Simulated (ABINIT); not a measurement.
# Cs2SnI6 (Fm-3m): changed settings of a GW run in ABINIT

What do changed inputs do to GW on Cs2SnI6 (Fm-3m)?

Program: ABINIT 10.8.3. Level of theory: PBE and many-body steps on it, plane waves. Results are calculated unless marked as measured.

### 1. The starting structure

It takes space group Fm-3m (No. 225, cubic). The conventional cell has a = 11.628 Å, b = 11.628 Å, c = 11.628 Å, α = 90.00°, β = 90.00°, γ = 90.00°. Nearest to Cs lie 12 I at 4.11 Å. Nearest to Sn lie 6 I at 2.85 Å. I has 1 Sn at 2.85 Å and 4 Cs at 4.11 Å nearest. Farther neighbours and most contacts between anions are not listed.

The cell and positions come from the Crystallography Open Database and are kept as given unless a step says otherwise. Spin-orbit coupling is left out unless a step names it.

### 2. Screening, 2×2×2 mesh, 279 bands, screening to 87.1 eV

This step: ABINIT 10.8.3; RPA screening on PBE, plane waves, norm-conserving pseudopotentials.

The RPA dielectric matrix is built and inverted for each q.

The input, run.abi:

```
acell 3*1.0 Angstrom
rprim 
  -0.000000000000 5.813800000000 5.813800000000
  5.813800000000 -0.000000000000 5.813800000000
  5.813800000000 5.813800000000 -0.000000000000
ntypat 3
znucl 55 50 53
natom 9
typat 1 1 2 3 3 3 3 3 3
xred 
  0.250000000000 0.250000000000 0.250000000000
  0.750000000000 0.750000000000 0.750000000000
  0.000000000000 0.000000000000 0.000000000000
  0.754640000000 0.245360000000 0.245360000000
  0.245360000000 0.754640000000 0.245360000000
  0.245360000000 0.754640000000 0.754640000000
  0.754640000000 0.245360000000 0.754640000000
  0.245360000000 0.245360000000 0.754640000000
  0.754640000000 0.754640000000 0.245360000000
pp_dirpath "pseudos"
pseudos "Cs.upf, Sn.upf, I.upf"
ecut 38
ngkpt 2 2 2
nshiftk 1
shiftk 0 0 0
kptopt 1
chksymbreak 0
istwfk *1
occopt 1
irdwfk 1
optdriver 3
nband 279
ecuteps 3.2
inclvkb 2
awtr 1
symchi 1
indata_prefix "in"
outdata_prefix "out"
tmpdata_prefix "tmp"
```

Started as:

```
OMP_NUM_THREADS=1 mpirun -n 16 abinit run.abi > log
```

The log of the run:

```text
.Version 10.8.3 of ABINIT. v10.8.2 released Aug 2026.

 Symmetries : space group Fm -3 m (#225); Bravais cF (face-center cubic)
[... echo of the input left out ...]
== DATASET  1 ==================================================================
-   mpi_nproc: 16, omp_nthreads: 1 (-1 if OMP is not activated)

--- !DatasetInfo
iteration_state: {dtset: 1, }
dimensions: {natom: 9, nkpt: 3, mband: 279, nsppol: 1, nspinor: 1, nspden: 1, mpw: 29698, }
cutoff_energies: {ecut:  38.0, pawecutdg:  -1.0, }
electrons: {nelect:   1.90000000E+02, charge:   0.00000000E+00, occopt:   1.00000000E+00, tsmear:   1.00000000E-02, }

 SCREENING: Calculation of the susceptibility and dielectric matrices

 Based on a program developped by R.W. Godby, V. Olevano, G. Onida, and L. Reining.
 Incorporated in ABINIT by V. Olevano, G.-M. Rignanese, and M. Torrent.
.Using double precision arithmetic ; gwpc =  8

[... cell and pseudopotentials left out ...]
--------------------------------------------------------------------------------

 ==== K-mesh for the wavefunctions ====
 Number of points in the irreducible wedge :     3
[... list of points left out ...]
 Together with 48 symmetry operations and time-reversal symmetry
 yields     8 points in the full Brillouin Zone.

 ==== Q-mesh for the screening function ====
 Number of points in the irreducible wedge :     3
[... list of points left out ...]
 Together with 48 symmetry operations and time-reversal symmetry
 yields     8 points in the full Brillouin Zone.

 setmesh: FFT mesh size selected  =    60x   60x   60
          total number of points  =       216000

 vcoul_init : cutoff-mode = AUXILIARY_FUNCTION
 q-points for optical limit:   1
     1)      0.000010    0.000020    0.000030

- screening: taking advantage of time-reversal symmetry
- Maximum band index for partially occupied states nbvw = 95
- Remaining bands to be divided among processors   nbcw = 184
- Number of bands treated by each node ~11

 Number of electrons calculated from density =  190.0000; Expected =  190.0000
 average of density, n =  0.071639
 r_s =    1.4937
 omega_plasma =   25.8184 [eV]

 calculating chi0 at frequencies [eV] :
  1    0.000000E+00    0.000000E+00
  2    0.000000E+00    2.581838E+01

--------------------------------------------------------------------------------
  q-point number  1        q = ( 0.000000, 0.000000, 0.000000) [r.l.u.]
--------------------------------------------------------------------------------
[... chi0 elements left out ...]
 For q-point:  0.000010 0.000020 0.000030
  dielectric constant =  11.0066
  dielectric constant without local fields =  13.0553

  Average fulfillment of the sum rule on Im[epsilon] for q-point    1 :     39.98  [%]
[... wings left out ...]
  q-point number  2        q = ( 0.500000, 0.000000, 0.000000) [r.l.u.]
--------------------------------------------------------------------------------
[... chi0 elements left out ...]
  Average fulfillment of the sum rule on Im[epsilon] for q-point    2 :     43.44  [%]

 [... 1 further q-points ...]
```

Elapsed: 8.8 min, on 16 MPI ranks of Arm Neoverse N1, shared host; peak memory 31 GiB; 2.4 h of CPU time.

This step gave:

```
ε∞ with local fields, on this mesh, along the program's q direction : 11.01
the same without local fields                                       : 13.06
plasma frequency                                                    : 25.82 eV
plane waves in the screening matrix                                 : 725
```

Local fields lower ε∞ by 16 %. On a Γ-centred mesh this coarse the value itself is usually too large, while a short band sum pulls it down.

### 3. Base

The self-energy is evaluated for the states that the input lists, and the levels follow from it, in one-shot runs by the linearised quasiparticle equation.

This step: G0W0 on PBE, plane waves, norm-conserving pseudopotentials.

run.abi, as its differences from that of step 2:

```diff
@@ -30,8 +30,15 @@
 irdwfk 1
-optdriver 3
+optdriver 4
 nband 279
+gwcalctyp 0
+ecutsigx 38
+symsigma 1
+nkptgw 1
+kptgw 
+  0.0000000000 0.0000000000 0.0000000000
+bdgw 
+  93 99
 ecuteps 3.2
-inclvkb 2
-awtr 1
-symchi 1
+irdscr 1
+ppmodel 1
 indata_prefix "in"
```

The log of the run:

```text
.Version 10.8.3 of ABINIT. v10.8.2 released Aug 2026.

 Symmetries : space group Fm -3 m (#225); Bravais cF (face-center cubic)
[... echo of the input left out ...]
== DATASET  1 ==================================================================
-   mpi_nproc: 16, omp_nthreads: 1 (-1 if OMP is not activated)

--- !DatasetInfo
iteration_state: {dtset: 1, }
dimensions: {natom: 9, nkpt: 3, mband: 279, nsppol: 1, nspinor: 1, nspden: 1, mpw: 29698, }
cutoff_energies: {ecut:  38.0, pawecutdg:  -1.0, }
electrons: {nelect:   1.90000000E+02, charge:   0.00000000E+00, occopt:   1.00000000E+00, tsmear:   1.00000000E-02, }

 SIGMA: Calculation of the GW corrections

 Based on a program developped by R.W. Godby, V. Olevano, G. Onida, and L. Reining.
 Incorporated in ABINIT by V. Olevano, G.-M. Rignanese, and M. Torrent.
.Using double precision arithmetic ; gwpc =  8

[... cell and pseudopotentials left out ...]
--------------------------------------------------------------------------------

 ==== K-mesh for the wavefunctions ====
 Number of points in the irreducible wedge :     3
[... list of points left out ...]
 Together with 48 symmetry operations and time-reversal symmetry
 yields     8 points in the full Brillouin Zone.

 ==== Q-mesh for screening function ====
 Number of points in the irreducible wedge :     3
[... list of points left out ...]
 Together with 48 symmetry operations and time-reversal symmetry
 yields     8 points in the full Brillouin Zone.

 vcoul_init : cutoff-mode = AUXILIARY_FUNCTION
 q-points for optical limit:   1
     1)      0.000010    0.000020    0.000030
 setmesh: FFT mesh size selected  =    90x   90x   90
          total number of points  =       729000

 Number of electrons calculated from density =  190.0000; Expected =  190.0000
 average of density, n =  0.071639
 r_s =    1.4937
 omega_plasma =   25.8184 [eV]

 === KS Band Gaps ===
  >>>> For spin  1
   Minimum direct gap =   0.1689 [eV], located at k-point      :   0.0000  0.0000  0.0000
   Fundamental gap    =   0.1689 [eV], Top of valence bands at :   0.0000  0.0000  0.0000
                                       Bottom of conduction at :   0.0000  0.0000  0.0000
 SIGMA fundamental parameters:
 PLASMON POLE MODEL  1
 number of plane-waves for SigmaX                29627
 number of plane-waves for SigmaC and W            725
 number of plane-waves for wavefunctions         29627
 number of bands                                   279
 number of independent spin polarizations            1
 number of spinorial components                      1
 number of k-points in IBZ                           3
 number of q-points in IBZ                           3
 number of symmetry operations                      48
 number of k-points in BZ                            8
 number of q-points in BZ                            8
 number of frequencies for dSigma/dE                 9
 frequency step for dSigma/dE [eV]                0.25
 number of omega for Sigma on real axis              0
 max omega for Sigma on real axis  [eV]           0.00
 zcut for avoiding poles [eV]                     0.10

 EPSILON^-1 parameters (SCR file):
 dimension of the eps^-1 matrix on file            725
 dimension of the eps^-1 matrix used               725
 number of plane-waves for wavefunctions         29627
 number of bands                                   279
 number of q-points in IBZ                           3
 number of frequencies                               2
 number of real frequencies                          1
 number of imag frequencies                          1

 matrix elements of self-energy operator (all in [eV])

 Perturbative Calculation

--- !SelfEnergy_ee
iteration_state: {dtset: 1, }
kpoint     : [   0.000,    0.000,    0.000, ]
spin       : 1
KS_gap     :    0.169
QP_gap     :    1.332
Delta_QP_KS:    1.164
data: !SigmaeeData |
     Band     E0 <VxcDFT>   SigX SigC(E0)      Z dSigC/dE  Sig(E)    E-E0       E
       93   3.220 -13.778 -16.379   2.359   0.799  -0.251 -13.971  -0.193   3.027
       94   3.220 -13.778 -16.379   2.359   0.799  -0.251 -13.971  -0.193   3.027
       95   3.220 -13.778 -16.379   2.359   0.799  -0.251 -13.971  -0.193   3.027
       96   3.389 -12.233  -9.287  -1.743   0.807  -0.240 -11.262   0.970   4.359
       97   7.282 -10.998  -6.796  -2.921   0.818  -0.223  -9.950   1.048   8.330
       98   7.282 -10.998  -6.796  -2.921   0.818  -0.223  -9.950   1.048   8.330
       99   7.282 -10.998  -6.796  -2.921   0.818  -0.223  -9.950   1.048   8.330

== END DATASET(S) ==============================================================
================================================================================

 -outvars: echo values of variables after computation  --------
           etotal      0.0000000000E+00
            nband         279
             nkpt           3
          spgroup         225
 [... the other variables as echoed above ...]

 Calculation completed.
```

Elapsed: 36 s, on 16 MPI ranks; peak memory 15 GiB.

Numbers from this step:

* G0W0 gap on the points computed: 1.332 eV
* starting gap on the mesh: 0.1687 eV
* k of the valence top: 0, 0, 0
* k of the conduction bottom: 0, 0, 0
* Z at the valence top: 0.799
* Z at the conduction bottom: 0.807
* least direct G0W0 gap on the computed points: 1.332 eV

The gap on the mesh goes from 0.17 eV to 1.33 eV, a correction of +1.16 eV.

### 4. Smaller part of the screening matrix

run.abi, as its differences from that of step 3:

```diff
@@ -40,3 +40,3 @@
   93 99
-ecuteps 3.2
+ecuteps 0.8
 irdscr 1
```

The log of the run:

```text
.Version 10.8.3 of ABINIT. v10.8.2 released Aug 2026.

 Symmetries : space group Fm -3 m (#225); Bravais cF (face-center cubic)
[... echo of the input left out ...]
== DATASET  1 ==================================================================
-   mpi_nproc: 16, omp_nthreads: 1 (-1 if OMP is not activated)

--- !DatasetInfo
iteration_state: {dtset: 1, }
dimensions: {natom: 9, nkpt: 3, mband: 279, nsppol: 1, nspinor: 1, nspden: 1, mpw: 29698, }
cutoff_energies: {ecut:  38.0, pawecutdg:  -1.0, }
electrons: {nelect:   1.90000000E+02, charge:   0.00000000E+00, occopt:   1.00000000E+00, tsmear:   1.00000000E-02, }

 SIGMA: Calculation of the GW corrections

 Based on a program developped by R.W. Godby, V. Olevano, G. Onida, and L. Reining.
 Incorporated in ABINIT by V. Olevano, G.-M. Rignanese, and M. Torrent.
.Using double precision arithmetic ; gwpc =  8

[... cell and pseudopotentials left out ...]
--------------------------------------------------------------------------------

 ==== K-mesh for the wavefunctions ====
 Number of points in the irreducible wedge :     3
[... list of points left out ...]
 Together with 48 symmetry operations and time-reversal symmetry
 yields     8 points in the full Brillouin Zone.

 ==== Q-mesh for screening function ====
 Number of points in the irreducible wedge :     3
[... list of points left out ...]
 Together with 48 symmetry operations and time-reversal symmetry
 yields     8 points in the full Brillouin Zone.

 vcoul_init : cutoff-mode = AUXILIARY_FUNCTION
 q-points for optical limit:   1
     1)      0.000010    0.000020    0.000030
 setmesh: FFT mesh size selected  =    90x   90x   90
          total number of points  =       729000

 Number of electrons calculated from density =  190.0000; Expected =  190.0000
[...]
number of q-points in BZ                            8
 number of frequencies for dSigma/dE                 9
 frequency step for dSigma/dE [eV]                0.25
 number of omega for Sigma on real axis              0
 max omega for Sigma on real axis  [eV]           0.00
 zcut for avoiding poles [eV]                     0.10

 EPSILON^-1 parameters (SCR file):
 dimension of the eps^-1 matrix on file            725
 dimension of the eps^-1 matrix used                89
 number of plane-waves for wavefunctions         29627
 number of bands                                   279
 number of q-points in IBZ                           3
 number of frequencies                               2
 number of real frequencies                          1
 number of imag frequencies                          1

 matrix elements of self-energy operator (all in [eV])

 Perturbative Calculation

--- !SelfEnergy_ee
iteration_state: {dtset: 1, }
kpoint     : [   0.000,    0.000,    0.000, ]
spin       : 1
KS_gap     :    0.169
QP_gap     :    1.203
Delta_QP_KS:    1.034
data: !SigmaeeData |
     Band     E0 <VxcDFT>   SigX SigC(E0)      Z dSigC/dE  Sig(E)    E-E0       E
       93   3.220 -13.778 -16.379   2.465   0.817  -0.224 -13.889  -0.111   3.109
       94   3.220 -13.778 -16.379   2.465   0.817  -0.224 -13.889  -0.111   3.109
       95   3.220 -13.778 -16.379   2.465   0.817  -0.224 -13.889  -0.111   3.109
       96   3.389 -12.233  -9.287  -1.824   0.822  -0.216 -11.310   0.923   4.312
       97   7.282 -10.998  -6.796  -2.900   0.827  -0.209  -9.921   1.078   8.359
       98   7.282 -10.998  -6.796  -2.900   0.827  -0.209  -9.921   1.078   8.359
       99   7.282 -10.998  -6.796  -2.900   0.827  -0.209  -9.921   1.078   8.359

== END DATASET(S) ==============================================================
================================================================================

 -outvars: echo values of variables after computation  --------
           etotal      0.0000000000E+00
            nband         279
             nkpt           3
          spgroup         225
 [... the other variables as echoed above ...]

 Calculation completed.
```

Wall time 19 s (16 MPI ranks); peak memory 13 GiB; 5 min of CPU time.

Numbers from this step:

- G0W0 gap on the points computed: 1.203 eV
- starting gap on the mesh: 0.1687 eV
- k of the valence top: 0, 0, 0
- k of the conduction bottom: 0, 0, 0
- Z at the valence top: 0.817
- Z at the conduction bottom: 0.822
- least direct G0W0 gap on the computed points: 1.203 eV

### 5. Exchange cutoff

run.abi, as its differences from that of step 4:

```diff
@@ -33,3 +33,3 @@
 gwcalctyp 0
-ecutsigx 38
+ecutsigx 5.7
 symsigma 1
@@ -40,3 +40,3 @@
   93 99
-ecuteps 0.8
+ecuteps 3.2
 irdscr 1
```

The log of the run:

```text
.Version 10.8.3 of ABINIT. v10.8.2 released Aug 2026.

 Symmetries : space group Fm -3 m (#225); Bravais cF (face-center cubic)
[... echo of the input left out ...]
== DATASET  1 ==================================================================
-   mpi_nproc: 16, omp_nthreads: 1 (-1 if OMP is not activated)

--- !DatasetInfo
iteration_state: {dtset: 1, }
dimensions: {natom: 9, nkpt: 3, mband: 279, nsppol: 1, nspinor: 1, nspden: 1, mpw: 29698, }
cutoff_energies: {ecut:  38.0, pawecutdg:  -1.0, }
electrons: {nelect:   1.90000000E+02, charge:   0.00000000E+00, occopt:   1.00000000E+00, tsmear:   1.00000000E-02, }

 SIGMA: Calculation of the GW corrections

 Based on a program developped by R.W. Godby, V. Olevano, G. Onida, and L. Reining.
 Incorporated in ABINIT by V. Olevano, G.-M. Rignanese, and M. Torrent.
.Using double precision arithmetic ; gwpc =  8

[... cell and pseudopotentials left out ...]
--------------------------------------------------------------------------------

 ==== K-mesh for the wavefunctions ====
 Number of points in the irreducible wedge :     3
[... list of points left out ...]
 Together with 48 symmetry operations and time-reversal symmetry
 yields     8 points in the full Brillouin Zone.

 ==== Q-mesh for screening function ====
 Number of points in the irreducible wedge :     3
[... list of points left out ...]
 Together with 48 symmetry operations and time-reversal symmetry
 yields     8 points in the full Brillouin Zone.

 vcoul_init : cutoff-mode = AUXILIARY_FUNCTION
 q-points for optical limit:   1
     1)      0.000010    0.000020    0.000030
 setmesh: FFT mesh size selected  =    60x   60x   60
          total number of points  =       216000

 Number of electrons calculated from density =  190.0000; Expected =  190.0000
[...]
number of q-points in BZ                            8
 number of frequencies for dSigma/dE                 9
 frequency step for dSigma/dE [eV]                0.25
 number of omega for Sigma on real axis              0
 max omega for Sigma on real axis  [eV]           0.00
 zcut for avoiding poles [eV]                     0.10

 EPSILON^-1 parameters (SCR file):
 dimension of the eps^-1 matrix on file            725
 dimension of the eps^-1 matrix used               725
 number of plane-waves for wavefunctions         29627
 number of bands                                   279
 number of q-points in IBZ                           3
 number of frequencies                               2
 number of real frequencies                          1
 number of imag frequencies                          1

 matrix elements of self-energy operator (all in [eV])

 Perturbative Calculation

--- !SelfEnergy_ee
iteration_state: {dtset: 1, }
kpoint     : [   0.000,    0.000,    0.000, ]
spin       : 1
KS_gap     :    0.169
QP_gap     :    1.280
Delta_QP_KS:    1.111
data: !SigmaeeData |
     Band     E0 <VxcDFT>   SigX SigC(E0)      Z dSigC/dE  Sig(E)    E-E0       E
       93   3.220 -13.778 -15.214   2.359   0.799  -0.251 -13.040   0.737   3.957
       94   3.220 -13.778 -15.214   2.359   0.799  -0.251 -13.040   0.737   3.957
       95   3.220 -13.778 -15.214   2.359   0.799  -0.251 -13.040   0.737   3.957
       96   3.389 -12.233  -8.198  -1.743   0.807  -0.240 -10.384   1.849   5.238
       97   7.282 -10.998  -5.953  -2.921   0.818  -0.223  -9.261   1.737   9.019
       98   7.282 -10.998  -5.953  -2.921   0.818  -0.223  -9.261   1.737   9.019
       99   7.282 -10.998  -5.953  -2.921   0.818  -0.223  -9.261   1.737   9.019

== END DATASET(S) ==============================================================
================================================================================

 -outvars: echo values of variables after computation  --------
           etotal      0.0000000000E+00
            nband         279
             nkpt           3
          spgroup         225
 [... the other variables as echoed above ...]

 Calculation completed.
```

It took 31 s on 16 MPI ranks; peak memory 9.1 GiB.

Numbers from this step:

```
G0W0 gap on the points computed              : 1.281 eV
starting gap on the mesh                     : 0.1687 eV
k of the valence top                         : 0, 0, 0
k of the conduction bottom                   : 0, 0, 0
Z at the valence top                         : 0.799
Z at the conduction bottom                   : 0.807
least direct G0W0 gap on the computed points : 1.281 eV
```

(Part 1 of 2 ends here.)

[Paths, hosts, dates, memory and timing lines, banners, echoed tables and standing remarks are left out of the program output.]

[Logs are printed without paths, hosts, clocks, repeated set-up lines and the standing remarks that a program may print on its own settings, such as how far it seeks lower states.]

[Runs of the session that timed out or met a known fault of the program may be left out.]

[Hosts, paths, dates, database ids (printed as entryN), source tags and the programs' standing remarks are cut or masked in the printed files.]

[G0W0 gaps are taken among the corrected bands and points alone; a level outside them can change the order at an edge.]

[Where the unnamed code stands beside ABINIT at settings called matched, ABINIT's density can come from a denser mesh and the files from another edition; pairs whose starting gaps differed by over 0.03 eV were left out, so agreement reads better than it is.]
